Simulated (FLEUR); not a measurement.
# Energy mapping worked by hand: EuSe

Aim: get Heisenberg couplings of EuSe from the energies of collinear orders, with pencil and paper, and test them on an order left out of the fit.

Main program and level: FLEUR MaX-R8.1; LDA (VWN) with U = 6.7 eV, J = 0.7 eV on Eu f; all-electron FLAPW, Dirac cores, scalar-relativistic bands.

### 1. Set-up

The structure is cubic, space group Fm-3m (No. 225). Conventional cell: a = 6.191 Å, b = 6.191 Å, c = 6.191 Å, α = 90.00°, β = 90.00°, γ = 90.00°. Eu has 6 Se at 3.10 Å nearest. Nearest to Se lie 6 Eu at 3.10 Å. Farther neighbours and most contacts between anions are not listed.

Coordinates:

```xyz
2
Lattice="0.0000 3.0955 3.0955 3.0955 0.0000 3.0955 3.0955 3.0955 0.0000" Properties=species:S:1:pos:R:3 pbc="T T T"
Eu    0.0000    0.0000    0.0000
Se    3.0955    3.0955    3.0955
```

### 2. The parallel order

All energies count from this run. A Hubbard U acts on the open shell, since semilocal functionals spread its electrons too much.

The file n_mmp_mat seeds the f occupations with whole cubic orbitals by Hund's first rule, so that the U acts from the first pass. inpgen writes inp.xml from crystal.txt; cutoffs, mixing, functional, smearing and local orbitals are then set in the file. The k list default-1 (kpts.xml, not shown) is a Γ-centred 6×6×6 mesh; where the ranks do not divide the number of points, some are split in two of half the weight.

Input file inp.xml:

```
<?xml version="1.0" encoding="UTF-8" standalone="no"?>
<fleurInput fleurInputVersion="0.39">
   <comment>
      EuSe
   </comment>
   <calculationSetup>
      <cutoffs Kmax="3.6" Gmax="10.8" GmaxXC="10.8" numbands="0"/>
      <scfLoop itmax="130" minDistance="0.0001" maxIterBroyd="15" imix="Anderson" alpha="0.05" precondParam="0.0" spinf="2.0" sdNocoIR="T"/>
      <coreElectrons ctail="T" frcor="F" kcrel="0" coretail_lmax="0"/>
      <xcFunctional name="vwn" relativisticCorrections="F"/>
      <magnetism jspins="2"/>
      <soc l_soc="F" theta="0.0" phi="0.0" spav="F"/>
      <expertModes spex="0" secvar="F"/>
      <geometryOptimization l_f="F" forcealpha="1.0" forcemix="BFGS" epsdisp="0.00001" epsforce="0.00001"/>
      <ldaU l_linMix="F" mixParam="0.05" spinf="1.0"/>
   </calculationSetup>
   <cell>
      <bzIntegration valenceElectrons="33.0" mode="hist" fermiSmearingEnergy="0.00293995">
         <kPointListSelection listName="default-1"/>
         <xi:include xmlns:xi="http://www.w3.org/2001/XInclude" href="kpts.xml"> </xi:include>
      </bzIntegration>
      <xi:include xmlns:xi="http://www.w3.org/2001/XInclude" href="sym.xml"> </xi:include>
      <bulkLattice scale="1.0">
         <bravaisMatrix>
            <row-1>    0.0000000000000000     5.8496472186992996     5.8496472186992996</row-1>
            <row-2>    5.8496472186992996     0.0000000000000000     5.8496472186992996</row-2>
            <row-3>    5.8496472186992996     5.8496472186992996     0.0000000000000000</row-3>
         </bravaisMatrix>
      </bulkLattice>
   </cell>
   <atomSpecies>
      <species name="Europium (7.000" element="Eu" atomicNumber="63">
         <mtSphere radius="2.8" gridPoints="925" logIncrement="0.014"/>
         <atomicCutoffs lmax="10" lnonsphr="8"/>
         <electronConfig flipSpins="F">
            <coreConfig>(1s1/2) (2s1/2) (2p1/2) (2p3/2) (3s1/2) (3p1/2) (3p3/2) (4s1/2) (3d3/2) (3d5/2) (4p1/2) (4p3/2) (4d3/2) (4d5/2)</coreConfig>
            <valenceConfig>(5s1/2) (5p1/2) (5p3/2) (6s1/2) (4f5/2) (4f7/2)</valenceConfig>
            <stateOccupation state="(4f5/2)" spinUp="3.0" spinDown="0.0"/>
            <stateOccupation state="(4f7/2)" spinUp="4.0" spinDown="0.0"/>
         </electronConfig>
         <energyParameters s="6" p="6" d="5" f="4"/>
         <ldaU l="3" U="6.7" J="0.7" l_amf="F"/>
         <lo type="SCLO" l="0" n="5" eDeriv="0"/>
         <lo type="SCLO" l="1" n="5" eDeriv="0"/>
      </species>
      <species name="Selenium (Se)" element="Se" atomicNumber="34">
         <mtSphere radius="2.8" gridPoints="925" logIncrement="0.014"/>
         <atomicCutoffs lmax="10" lnonsphr="8"/>
         <electronConfig flipSpins="F">
            <coreConfig>(1s1/2) (2s1/2) (2p1/2) (2p3/2) (3s1/2) (3p1/2) (3p3/2)</coreConfig>
            <valenceConfig>(4s1/2) (3d3/2) (3d5/2) (4p1/2) (4p3/2)</valenceConfig>
            <stateOccupation state="(4p1/2)" spinUp="0.666667" spinDown="0.666667"/>
            <stateOccupation state="(4p3/2)" spinUp="1.333333" spinDown="1.333333"/>
         </electronConfig>
         <energyParameters s="4" p="4" d="3" f="4"/>
      </species>
   </atomSpecies>
   <atomGroups>
      <atomGroup species="Europium (7.000">
         <relPos label="                   1">.0000000000 .0000000000 .0000000000</relPos>
         <force calculate="T" relaxXYZ="TTT"/>
      </atomGroup>
      <atomGroup species="Selenium (Se)">
         <relPos label="                   2">1.000/2.000 1.000/2.000 1.000/2.000</relPos>
         <force calculate="T" relaxXYZ="TTT"/>
      </atomGroup>
   </atomGroups>
   <output dos="F" band="F" slice="F">
      <bandDOS minEnergy="-.5*Htr" maxEnergy="0.5*Htr" sigma="0.015" storeEVData="T"/>
      <plotting iplot="0" polar="F">
         <plot TwoD="T" vec1="  1.0  0.0  0.0" vec2="  0.0  1.0  0.0" vec3="  0.0  0.0  1.0" zero="  0.0  0.0  0.0" file="plot"/>
      </plotting>
      <moessbauerParams electricFieldGradient="F" isomerShift="F" coreHyperfine="F" valenceHyperfine="F"/>
   </output>
</fleurInput>
```

Input file crystal.txt:

```
EuSe
&input film=F cartesian=F /
0.00000000000  3.09550000000  3.09550000000
3.09550000000  0.00000000000  3.09550000000
3.09550000000  3.09550000000  0.00000000000
1.8897261246
1.0 1.0 1.0

2
63 0.00000000000  0.00000000000  0.00000000000 : 7.000
34 0.50000000000  0.50000000000  0.50000000000

&kpt div1=6 div2=6 div3=6 gamma=T /
```

Command:

```bash
$ OMP_NUM_THREADS=1 inpgen -f crystal.txt > inpgen.log  # inp.xml is then edited as shown
$ OMP_NUM_THREADS=1 mpirun -n 4 fleur_MPI > fleur.log
```

The program printed:

```text
Welcome to FLEUR        (www.flapw.de)
      MaX-Release 8.1          (www.max-centre.eu)

 ========== k-point set info ==========
 Selected k-point list: default-1
 k-point list type: mesh
 6 x 6 x 6
 Number of k points: 16

 [... set-up left out ...]
 Iteration:     1   Distance:       5.07149286 me/bohr^3
 Iteration:     2   Distance:       4.64543080 me/bohr^3
 Iteration:     3   Distance:       2.32757340 me/bohr^3
 Iteration:     4   Distance:       1.05073479 me/bohr^3
 Iteration:     5   Distance:       0.98109172 me/bohr^3
[...]
[... left out ...]
            <freeEnergy value="-13272.3520025367"/>
            <extrapolationTo0K value="-13272.3520025367"/>
         </totalEnergy>
         [... left out ...]
         <ldaUDensityMatrixConvergence>
            <distance spin="1" distance="0.000000"/>
            <distance spin="2" distance="0.000000"/>
         </ldaUDensityMatrixConvergence>
         <densityConvergence units="me/bohr^3">
            <chargeDensity spin="1" distance="0.0000212631"/>
            <chargeDensity spin="2" distance="0.0000166099"/>
            <overallChargeDensity distance="0.0000360102"/>
            <spinDensity distance="0.0000126206"/>
         </densityConvergence>
      </iteration>
```

It took 6.2 s on 4 MPI ranks of AMD EPYC 9R45, shared host; peak memory 0.26 GiB; 24 s of CPU time.

Spin moment in the muffin-tin sphere by atom:

| atom | spin moment in the muffin-tin sphere (μB) |
| --- | --- |
| Eu1 | 6.96 |
| Se2 | -0.06 |

Numbers from this step:

```
free energy                                                       : -361159.0967 eV
program's band gap on this mesh (in a metal only a level spacing) : 1.451 eV
magnetization                                                     : 7 μB
final state                                                       : ferromagnetic, with opposed induced moments
```

After 14 cycles the largest moment stands at 6.96 μB.

### 3. The orders used for the fit

The other orders were run with the same settings, on meshes that hold the same points. Free energies are divided by the number of Eu atoms; q is in fractions of the reciprocal vectors of the first run's cell.

| order | atoms | mesh | free energy (eV) | eV per Eu | largest moment (μB) |
| --- | --- | --- | --- | --- | --- |
| F + | 2 | 6×6×6 | -361159.0967 | -361159.0967 | 6.96 |
| AF q=(0,0,1/2) +- | 4 | 6×6×3 | -722318.1964 | -361159.0982 | 6.97 |

### 4. Counting neighbours

With E = −Σ J e_i·e_j over ordered pairs of unit vectors, turning a neighbour from parallel to opposed costs 2J a Eu atom. So an order lies 2 Σ n J over the parallel one, n being the opposed neighbours in each shell.

| shell | distance (Å) | neighbours | opposed in AF q=(0,0,1/2) +- | opposed in AF q=(0,1/2,1/2) +- |
| --- | --- | --- | --- | --- |
| J1 | 4.38 | 12 | 6 | 8 |
| J2 | 6.19 | 6 | 6 | 0 |

Only J1 is kept.

### 5. Solving

```
2 × 6 × J1 = -1.5 meV    (AF q=(0,0,1/2) +-)
J1 = -0.12 meV
```

### 6. The test

The couplings now give the orders that were left out:

```
2 × 8 × (-0.12) = -1.9 meV    (AF q=(0,1/2,1/2) +-)
```

The runs themselves:

| order | atoms | mesh | free energy (eV) | eV per Eu | largest moment (μB) | over the parallel order (meV) | foretold (meV) |
| --- | --- | --- | --- | --- | --- | --- | --- |
| AF q=(0,1/2,1/2) +- | 4 | 6×3×6 | -722318.1891 | -361159.0946 | 6.96 | +2.2 | -1.9 |

### 7. One more shell

One try is to add the next shell, though changing moments can also cause the miss. Both differences then fix both couplings, and no order is left for a test.

```
2 × 6 × J1 + 2 × 6 × J2 = -1.5 meV    (AF q=(0,0,1/2) +-)
2 × 8 × J1 = +2.2 meV    (AF q=(0,1/2,1/2) +-)
J1 = +0.14 meV
J2 = -0.26 meV
```

### 8. Results

```yaml
effective_coupling_of_the_reversed_pairs_counted_on_j1_eu_eu_at_4p38_a: -0.12 meV
largest_miss_on_the_orders_left_out: 4.1 meV
j1_with_two_shells: 0.14 meV
j2_with_two_shells: -0.26 meV
```

**Reading.** The model misses the order left out by 4.1 meV, 187 % of the largest distance from the parallel order, so it fails: these couplings alone don't describe the crystal. With the next shell added the couplings are J1 = +0.14 and J2 = -0.26 meV, untested. The largest moments of the orders differ by 0.13 % of the greatest. One difference fixes one number: it sums all reversed shells and need not be the coupling of the nearest one, even in sign. The f shell is half filled, so the spin-only picture is fair.

[Logs and program files are shortened in this print: banners, set-up blocks, solver, clock and traceback lines can be left out without a mark of their own.]

[Logs are printed without paths, hosts, clocks, repeated set-up lines and the standing remarks that a program may print on its own settings, such as how far it seeks lower states.]

[Hosts, paths, dates, database ids (printed as entryN), source tags and the programs' standing remarks are cut or masked in the printed files.]

[Where a cell is said to come from a database of computed structures, the database is the Materials Project.]
